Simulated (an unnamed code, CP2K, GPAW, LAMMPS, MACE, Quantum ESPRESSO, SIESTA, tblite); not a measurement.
## Atom list for Amorphous 29Ga2O3-71GeO2 (mol %) (86 atoms)

86 atoms (14 Fe, 17 Ge, 55 O) placed at random at 3.54 g/cm³, melted at 5000 K for 10 ps at fixed volume with the Morse and Coulomb pair potential with partial charges (Pedone, Malavasi, Menziani, Cormack and Segre, J. Phys. Chem. B 110, 11780 (2006)). Quenched from 5000 K to 300 K at 100 K/ps and fixed volume, held 5 ps, then minimised at fixed cell. Then Fe was replaced by Ga and the cell scaled by 1.006 (the potential has no terms for the new elements, so the cell is a start for a DFT relaxation).

Geometry: the geometry as built. Computed with MACE MP-0b3 medium: machine-learned interatomic potential MACE MP-0b3 medium, trained on PBE(+U) plane-wave data; published weights, no electronic structure; density 3.71 g/cm³.

Cell vectors (Å):

```
11.142 0.000 0.000
0.000 11.142 0.000
0.000 0.000 11.142
```

Positions (Å):

```
1 Ga 9.002 3.279 6.398
2 Ga 8.914 10.572 9.692
3 Ga 9.956 6.596 2.277
4 Ga 10.732 2.377 8.827
5 Ga 5.110 2.273 2.528
6 Ga 0.761 10.753 9.601
7 Ga 10.235 1.299 0.956
8 Ga 10.487 10.251 3.635
9 Ga 5.336 0.852 8.841
10 Ga 9.968 7.043 5.569
11 Ga 10.715 9.822 6.616
12 Ga 2.737 10.875 6.965
13 Ga 8.103 1.572 3.791
14 Ga 8.194 5.017 4.542
15 Ge 3.805 9.317 9.695
16 Ge 7.725 0.048 7.022
17 Ge 0.662 5.080 10.702
18 Ge 10.476 7.445 9.012
19 Ge 5.146 10.156 1.559
20 Ge 2.695 2.869 9.582
21 Ge 1.568 5.964 4.045
22 Ge 8.138 4.866 9.362
23 Ge 8.301 9.777 1.899
24 Ge 5.792 2.674 5.750
25 Ge 3.633 8.746 4.220
26 Ge 0.654 1.736 5.579
27 Ge 8.005 3.902 1.551
28 Ge 1.633 3.025 2.555
29 Ge 5.411 6.606 8.242
30 Ge 3.195 4.535 6.630
31 Ge 6.758 8.195 5.603
32 O 8.558 5.243 2.588
33 O 11.008 0.228 5.178
34 O 5.738 1.489 7.027
35 O 2.172 1.344 6.257
36 O 4.294 3.514 5.720
37 O 2.177 4.164 10.653
38 O 7.973 7.123 4.923
39 O 8.728 2.302 1.736
40 O 1.516 1.570 9.392
41 O 2.007 5.235 5.577
42 O 1.003 10.386 7.705
43 O 9.488 5.206 6.026
44 O 4.044 10.538 8.400
45 O 6.430 3.612 2.178
46 O 8.533 10.588 0.406
47 O 10.337 8.892 4.953
48 O 1.791 4.749 2.856
49 O 8.576 10.893 3.260
50 O 8.574 3.499 8.329
51 O 2.176 9.621 10.084
52 O 4.735 9.889 11.035
53 O 3.993 9.614 2.743
54 O 10.250 0.859 10.019
55 O 6.133 1.864 4.241
56 O 0.640 6.508 9.639
57 O 2.990 9.711 5.497
58 O 6.427 7.499 7.155
59 O 2.535 7.405 3.946
60 O 4.517 7.832 9.137
61 O 4.246 5.758 7.292
62 O 11.008 6.401 3.942
63 O 5.238 8.242 4.777
64 O 6.975 3.964 5.749
65 O 10.884 3.912 9.809
66 O 4.221 2.075 9.691
67 O 9.352 8.432 2.194
68 O 8.189 1.377 6.048
69 O 0.519 2.550 1.320
70 O 7.267 9.823 6.059
71 O 8.997 3.158 4.333
72 O 6.643 9.338 1.915
73 O 10.932 5.742 0.901
74 O 0.920 2.505 4.078
75 O 10.520 7.829 7.309
76 O 5.556 0.657 1.721
77 O 6.516 5.488 8.994
78 O 10.915 10.986 1.980
79 O 7.147 0.039 8.729
80 O 9.125 6.334 9.220
81 O 10.261 9.069 9.666
82 O 10.802 2.404 6.876
83 O 3.249 2.442 2.432
84 O 2.646 3.703 8.039
85 O 9.312 10.668 7.627
86 O 8.091 4.350 11.033
```

**Question.** What force acts on each atom?

Columns: atom, fx, fy, fz (forces in eV/Å).

```
1 -0.553 -0.158 0.058
2 -0.005 -0.735 -0.016
3 0.382 -0.049 -1.108
4 1.140 0.928 0.390
5 -0.190 -0.250 -0.198
6 1.348 -0.389 -0.842
7 0.684 0.248 1.669
8 -0.136 1.202 -0.158
9 -0.700 0.673 -1.362
10 -0.366 -0.099 0.646
11 -0.030 0.234 -0.016
12 -0.542 -0.373 -0.943
13 -0.194 0.539 0.434
14 -0.181 -0.800 0.688
15 -0.103 -0.238 -0.050
16 -0.511 -0.058 -0.481
17 -0.601 -0.096 -0.697
18 -0.773 -1.069 0.743
19 0.057 -0.003 0.667
20 -0.130 0.018 -0.750
21 1.286 -0.702 0.199
22 0.295 1.003 -0.402
23 -0.619 -0.126 -0.625
24 0.226 0.554 0.787
25 1.024 0.414 0.575
26 1.011 -0.699 -0.671
27 -0.628 -0.774 -0.881
28 0.004 -0.497 0.514
29 0.272 0.028 -0.775
30 1.435 -0.328 0.516
31 -1.171 0.401 0.945
32 0.550 1.602 1.023
33 -1.102 -2.014 -0.390
34 -0.100 -1.289 1.485
35 1.844 -0.401 0.917
36 -1.242 0.207 -0.824
37 1.298 0.595 1.252
38 1.261 -0.847 -0.720
39 0.864 -1.488 0.157
40 -1.870 -0.885 -0.271
41 -0.661 -0.086 0.794
42 -0.107 -0.167 0.250
43 -0.466 0.376 -1.109
44 0.653 1.256 -1.277
45 -1.504 -0.136 0.339
46 0.444 1.137 -2.047
47 0.318 0.278 0.630
48 0.342 0.796 -0.951
49 -0.002 1.008 1.431
50 0.740 -0.991 -0.585
51 -1.939 -0.085 0.725
52 0.562 0.058 -0.170
53 -1.085 -0.239 -0.144
54 0.096 -0.448 0.120
55 0.112 -1.074 -2.084
56 1.554 0.501 -0.321
57 -0.588 0.594 0.834
58 0.544 0.111 0.523
59 0.030 0.213 -0.608
60 -0.271 -0.286 0.648
61 -0.282 0.551 -0.119
62 -1.552 0.692 -0.054
63 0.104 -0.579 -0.584
64 1.447 1.468 0.325
65 -1.491 -1.159 -0.883
66 1.632 -0.552 0.584
67 1.188 -1.712 0.486
68 0.471 1.161 -1.265
69 -0.560 -0.231 -0.804
70 -0.228 -0.294 -0.946
71 0.053 -0.367 0.473
72 -0.394 -1.464 0.271
73 -0.701 0.631 1.593
74 -0.592 0.370 0.393
75 0.152 0.494 -2.429
76 0.159 1.839 0.112
77 -0.375 -0.428 0.641
78 0.038 -0.174 0.020
79 -0.612 0.168 1.470
80 -0.694 0.124 0.125
81 -0.023 1.719 0.724
82 -1.566 1.245 1.364
83 1.717 -0.344 -0.192
84 -0.886 0.240 -0.649
85 1.008 -0.592 1.090
86 -0.017 0.098 -0.223
```

The quench rate of 100 K/ps is many orders above laboratory rates, so the cell is likely richer in defects and strain than a real sample. The network of bonds at the start is that of the classical potential that made the cell, and needn't be the one that DFT or experiment would give.

The r.m.s. force component is 0.823 eV/Å; the longest force, 2.48 eV/Å, acts on O75.

Run time: 8 s on 1 thread of Arm Neoverse V2, shared host (MACE, single point, Ga14Ge17O55, 86 atoms).

[Logs are printed without paths, hosts, clocks, repeated set-up lines and the standing remarks that a program may print on its own settings, such as how far it seeks lower states.]

[Hosts, paths, dates, database ids (printed as entryN), source tags and the programs' standing remarks are cut or masked in the printed files.]

[This study's Quantum ESPRESSO runs used version 7.5.]
